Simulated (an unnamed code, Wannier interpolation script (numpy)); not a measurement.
# Strain and the Hall conductivities of CuPd, part 2 of 2

How sensitive is the Hall response of CuPd to the lattice?

unnamed code; LDA, plane waves, spinors with spin–orbit coupling; Wannier interpolation.

So far, spin Hall conductivity: step 4 (sums over the zone) 675; step 7 (Berry-phase sums) 622.

The database entry behind the starting cell differs from later determinations by our own check (about 0.35 % long), so it need not match the best structure at ambient conditions.

**8. SCF on spinors, the unnamed code**

Level of this step: LDA plane-wave DFT on spinors with spin-orbit coupling, PAW potentials (unnamed code).

The cell is changed (volume strain +0.030, counted from the unstrained cell), and the chain is run anew.

The cell differs from the one that the last finished run ended in (a 3.047 → 3.018 Å, b 3.047 → 3.018 Å, c 3.047 → 3.018 Å).

Contents of input.yaml:

```yaml
crystal:
  lattice:
    - [3.01758608, 0.0, 0.0]
    - [0.0, 3.01758608, 0.0]
    - [0.0, 0.0, 3.01758608]
  atoms:
    - { symbol: Cu, position: [0.0, 0.0, 0.0] }
    - { symbol: Pd, position: [0.5, 0.5, 0.5] }
kpoints:
  mp_grid: { grid: [7, 7, 7] }
  band_path:
    path:
      - [0.0, 0.0, 0.0]
      - [0.0, 0.5, 0.0]
      - [0.5, 0.5, 0.0]
      - [0.0, 0.0, 0.0]
      - [0.5, 0.5, 0.5]
      - [0.0, 0.5, 0.0]
    npoints: 15
scf:
  occupations: { method: fermi_dirac, width: 0.05 }
  n_extra_bands: 17
  max_iter: 120
hamiltonian:
  xc: lda
magnetization:
  noncollinear: true
  spin_orbit: true
output:
  write_bands: true
  eigenvalues: true
checkpoint:
  write: ck
```

On the command line:

```console
$ dft run input.yaml --threads 2 --pin off --max-ram 5120MiB --backend cpu --events-out ev --progress --plain --runs-dir out
```

Numbers of over 12 decimals in the logs are rounded to 6 here.

Output:

```text
[...]
Crystal: 2 atoms, lattice volume = 27.478 Å³
Basis set: ecut = 420 eV, 515 PW (Γ)
Bands: 54, of which v1, the nominal top of the filled ones, is band 37 counted from 1 (36 counted from 0)
Symmetry: 48 space group operations + 48 with time reversal
[...]
k-points: 20 of 343
Projection manifold: j_resolved (fully-relativistic pseudo-atomic orbitals)
[...]
k-point 0: bands = [... 33 lower, 16.6495, 16.6495, 16.6495, 16.9268, 16.9268, 25.2572, 25.2572, 25.7618, ... 13 higher]
  k-point 1: bands = [... 33 lower, 16.3272, 16.4298, 16.4298, 16.7137, 16.7137, 23.5999, 23.5999, 26.1891, ... 13 higher]
  k-point 2: bands = [... 33 lower, 15.8013, 16.0422, 16.0422, 16.3755, 16.3755, 20.5356, 20.5356, 28.1129, ... 13 higher]
  k-point 19: bands = [... 33 lower, 16.5744, 16.5917, 16.5917, 21.9675, 21.9675, 23.4141, 23.4141, 24.0414, ... 13 higher]
[key lines of the parts left out:]
SCF converged after 9 iterations
Magnetization: |M| = 0.0000 μB,  M = (+0.0000, +0.0000, +0.0000) μB
Free energy (F): -13402.753192 eV
Fermi energy:    16.848240 eV
```

Wall time 9.1 s (2 threads of Arm Neoverse V2, shared host); peak memory 0.43 GiB.

Read from the output:

```yaml
fermi_energy: 16.85 eV
```

The run, held to time reversal, converged; its Fermi energy lies at 16.85 eV on this program's zero.

**9. The Wannier set**

The Wannier step is made anew for this run.

Trial orbitals: Cu 4s, Cu 4p, Cu 3d, Pd 5s, Pd 5p and Pd 4d (36 spinor functions). The windows are counted from the Fermi energy of the run before: outer to 43.4 eV above it, frozen to 3.0 eV.

input.yaml, the sections that differ from step 8:

```yaml
kpoints:
  mp_grid: { grid: [7, 7, 7] }
checkpoint:
  read: ck
output:
  wannier:
    kmesh: [5, 5, 5]
    projections:
      - { species: Cu, l: s, shell: 4 }
      - { species: Cu, l: p, shell: 4 }
      - { species: Cu, l: d, shell: 3 }
      - { species: Pd, l: s, shell: 5 }
      - { species: Pd, l: p, shell: 5 }
      - { species: Pd, l: d, shell: 4 }
    seedname: w
    disentanglement: { window: [9.1, 60.22], frozen_window: [9.1, 19.85] }
# crystal, scf, hamiltonian, magnetization: as in step 8
```

Output:

```text
[...]
Crystal: 2 atoms, lattice volume = 27.478 Å³
Basis set: ecut = 420 eV, 515 PW (Γ)
Bands: 54, of which v1, the nominal top of the filled ones, is band 37 counted from 1 (36 counted from 0)
Symmetry: 48 space group operations + 48 with time reversal
[...]
k-points: 20 of 343
Projection manifold: j_resolved (fully-relativistic pseudo-atomic orbitals)
[...]
k-point 0: bands = [... 33 lower, 16.6495, 16.6495, 16.6495, 16.9268, 16.9268, 25.2572, 25.2572, 25.7618, ... 13 higher]
  k-point 1: bands = [... 33 lower, 16.3272, 16.4298, 16.4298, 16.7136, 16.7136, 23.5999, 23.5999, 26.1891, ... 13 higher]
  k-point 2: bands = [... 33 lower, 15.8012, 16.0422, 16.0422, 16.3755, 16.3755, 20.5356, 20.5356, 28.1129, ... 13 higher]
  k-point 19: bands = [... 33 lower, 16.5743, 16.5916, 16.5916, 21.9675, 21.9675, 23.4141, 23.4141, 24.0414, ... 13 higher]
[key lines of the parts left out:]
SCF converged after 3 iterations
Magnetization: |M| = 0.0000 μB,  M = (+0.0000, +0.0000, +0.0000) μB
Free energy (F): -13402.753192 eV
Fermi energy:    16.848206 eV
```

Run time: 21 s. Hardware: 2 threads; peak memory 0.89 GiB; 39 s of CPU time.

The run warns that some states missed the solver's threshold; the test on the path below shows whether that reached the model.

The run wrote the overlaps, projections and energies for the next step.

**10. Berry-phase sums**

The script again builds its own model from the overlaps and sums it.

Contents of berry.in:

```
seed = w
model = projections
fermi_energy = 16.84824
temperature = 100
threads = 2
electrons = 21
meshes = 20 20 20  45 45 45  70 70 70
reduce_mesh = true
outer_window = 9.1 60.14
frozen_window = 9.1 19.85
subspace_iterations = 15
spread_steps = 150
start = atomic
l_leaves_out = 2 5  # p shells of the metals
broadening = 0.2
bands_file = bands.tsv
path = 0 0 0  0 0.5 0  0.5 0.5 0  0 0 0  0.5 0.5 0.5  0 0.5 0
check_window = 1.5
```

On the command line:

```console
$ python berry.py berry.in
```

Output:

```text
Wannier interpolation of Berry-phase quantities

 bands 88, functions 36, k-points 125 (5 5 5), neighbours 6
 states in the outer window: 64 to 70; frozen: 20 to 24
 subspace: Omega_I = 21.8930 A^2 after 15 iterations; least singular value of the projections 5.61e-02; spread descent 48 steps; share on the trial orbitals 0.9905
 total spread 35.6595 A^2
   n      centre (A)                     spread (A^2)
   1    0.0000    0.0000    0.0000     1.2727
   2    0.0000    0.0000    0.0000     1.2727
   3    0.0000    0.0000    0.0000     1.4904
   4    0.0000    0.0000    0.0000     1.4904
   5    0.0000    0.0000    0.0000     1.4905
   6    0.0000    0.0000    0.0000     1.4905
[...]
sums are averaged over 96 operations of the point group (48 with time reversal)
 Fermi level of the model for 21 electrons at 100 K: 16.8384 eV (-10 meV from the typed one)

 bands on the path within 1.5 eV of the Fermi level: miss against the run's own, r.m.s. 15.6 meV, largest 88 meV (1480 levels)
 model ready after 15 s

 anomalous Hall conductivity at the Fermi level (S/cm)
   mesh            T = 0: yz          zx          xy    |  T: yz          zx          xy       seconds   points summed
   20   20   20          0.0         0.0         0.0  |         0.0         0.0         0.0      10.2      8000
   45   45   45          0.0         0.0         0.0  |         0.0         0.0         0.0       5.7      4375
   70   70   70          0.0         0.0         0.0  |         0.0         0.0         0.0      18.5     15000
 mesh 20 20 20: spin Hall z:xy x:yz y:zx     608.9     608.9     608.9; orbital    -124.8    -124.8    -124.8; Nernst   0.000   0.000   0.000
 mesh 45 45 45: spin Hall z:xy x:yz y:zx     639.3     639.3     639.3; orbital    -158.8    -158.8    -158.8; Nernst   0.000   0.000   0.000
 mesh 70 70 70: spin Hall z:xy x:yz y:zx     640.7     640.7     640.7; orbital    -113.9    -113.9    -113.9; Nernst   0.000   0.000   0.000
 largest part removed by the averaging on the shifted mesh 20 20 20 (noise of model and mesh): ahc 0, shc 72, ohc 92

 at the Fermi level, T = 100 K: states below 21.004, density of states 1.509 /eV a cell
[...]
plasma energies xx yy zz (eV):    5.256    5.256    5.256
[...]
spin Hall conductivity ((hbar/e) S/cm); rows current, columns field
   x         0.0        0.0        0.0
             0.0        0.0      640.7
             0.0     -640.7        0.0
   y         0.0        0.0     -640.7
             0.0        0.0        0.0
           640.7        0.0        0.0
   z         0.0      640.7        0.0
          -640.7        0.0        0.0
             0.0        0.0        0.0
 orbital (atom-centred) Hall conductivity ((hbar/e) S/cm); rows current, columns field
   x         0.0        0.0        0.0
             0.0        0.0     -113.9
             0.0      113.9        0.0
   y         0.0        0.0      113.9
             0.0        0.0        0.0
          -113.9        0.0        0.0
   z         0.0     -113.9        0.0
           113.9        0.0        0.0
             0.0        0.0        0.0
[...]
done after 49 s
```

It took 50 s on 2 threads; peak memory 0.57 GiB.

The model follows the run's bands within 1.5 eV of the Fermi energy to 16 meV r.m.s. and 88 meV at worst, inside the 50 and 400 meV that were set as limits.

On the meshes from coarse to fine the spin Hall component z:xy at 100 K reads 609, 639 and 641 (hbar/e) S/cm. The last step changes it by under 1 %, so at the Fermi energy the sum has settled for this model.

**11. Trends**

```
                 run  spin Hall conductivity ((hbar/e) S/cm)  miss along the path near the Fermi energy, r.m.s. (eV)  core-minutes
          unstrained                                     675                                                  0.0164           2.6
volume strain +0.060                                     622                                                  0.0153           2.7
volume strain +0.030                                     641                                                  0.0156           2.7
```

The runs together, line z:xy. Table of spin Hall conductivity, z:xy by shift of the Fermi energy, zero at the neutral filling; values in (hbar/e) S/cm:

```csv
shift of the Fermi energy (eV),unstrained,volume strain +0.060,volume strain +0.030
-1.50,-217,35.6,-143
-1.40,-104,-223,-178
-1.35,-272,-197,-124
-1.25,-257,-208,-474
-1.20,207,-439,-204
-1.10,1207,288,803
-1.00,1015,1252,1141
-0.95,1378,1118,1063
-0.85,1275,1564,1499
-0.75,797,1178,965
-0.70,650,907,762
-0.60,514,665,624
-0.55,554,619,560
-0.45,707,694,688
-0.35,945,953,952
-0.30,946,999,966
-0.20,978,1000,987
-0.10,783,794,793
-0.05,710,708,709
0.00,675,622,641
0.05,506,450,452
0.10,374,363,368
0.20,300,297,299
0.30,256,254,254
0.35,239,237,238
0.45,210,209,209
0.55,186,186,186
0.60,176,175,176
0.70,155,156,156
0.75,144,147,146
0.85,114,126,123
0.95,68.5,90.2,73.5
1.00,48.9,59.5,56.9
1.10,51.4,21.9,41.4
1.20,56.5,36.6,54
1.25,51.9,42,50.6
1.35,52.9,43.3,52
1.40,54.2,44.4,52.8
1.50,50.1,40.3,49.5
```

The three components z:xy, x:yz and y:zx, in (ħ/e) S/cm:

```csv
run,z:xy,x:yz,y:zx
unstrained,675,675,675
volume strain +0.060,622,622,622
volume strain +0.030,641,641,641
```

**12. Summary of results**

```
spin Hall conductivity z:xy, unstrained           : 675 (hbar/e) S/cm
spin Hall conductivity z:xy, volume strain +0.060 : 622 (hbar/e) S/cm
spin Hall conductivity z:xy, volume strain +0.030 : 641 (hbar/e) S/cm
```

What this shows: The three components, equal by symmetry, span 622 to 675 (ħ/e) S/cm over the 3 runs whose values stand. Atoms moved with the cell and were not relaxed. The key l_leaves_out is set in some of the runs alone, so the orbital Hall values in their logs rest on different operators. Only the intrinsic part is computed; wherever there are carriers, scattering adds side-jump and skew parts of either sign.

[Logs and program files are shortened in this print: banners, set-up blocks, solver, clock and traceback lines can be left out without a mark of their own.]

[Logs are printed without paths, hosts, clocks, repeated set-up lines and the standing remarks that a program may print on its own settings, such as how far it seeks lower states.]

[Hosts, paths, dates, database ids (printed as entryN), source tags and the programs' standing remarks are cut or masked in the printed files.]

[Where a cell is said to come from a database of computed structures, the database is the Materials Project.]

[Lattice constants of own cells that a recipe calls measured were typed without a cited source.]
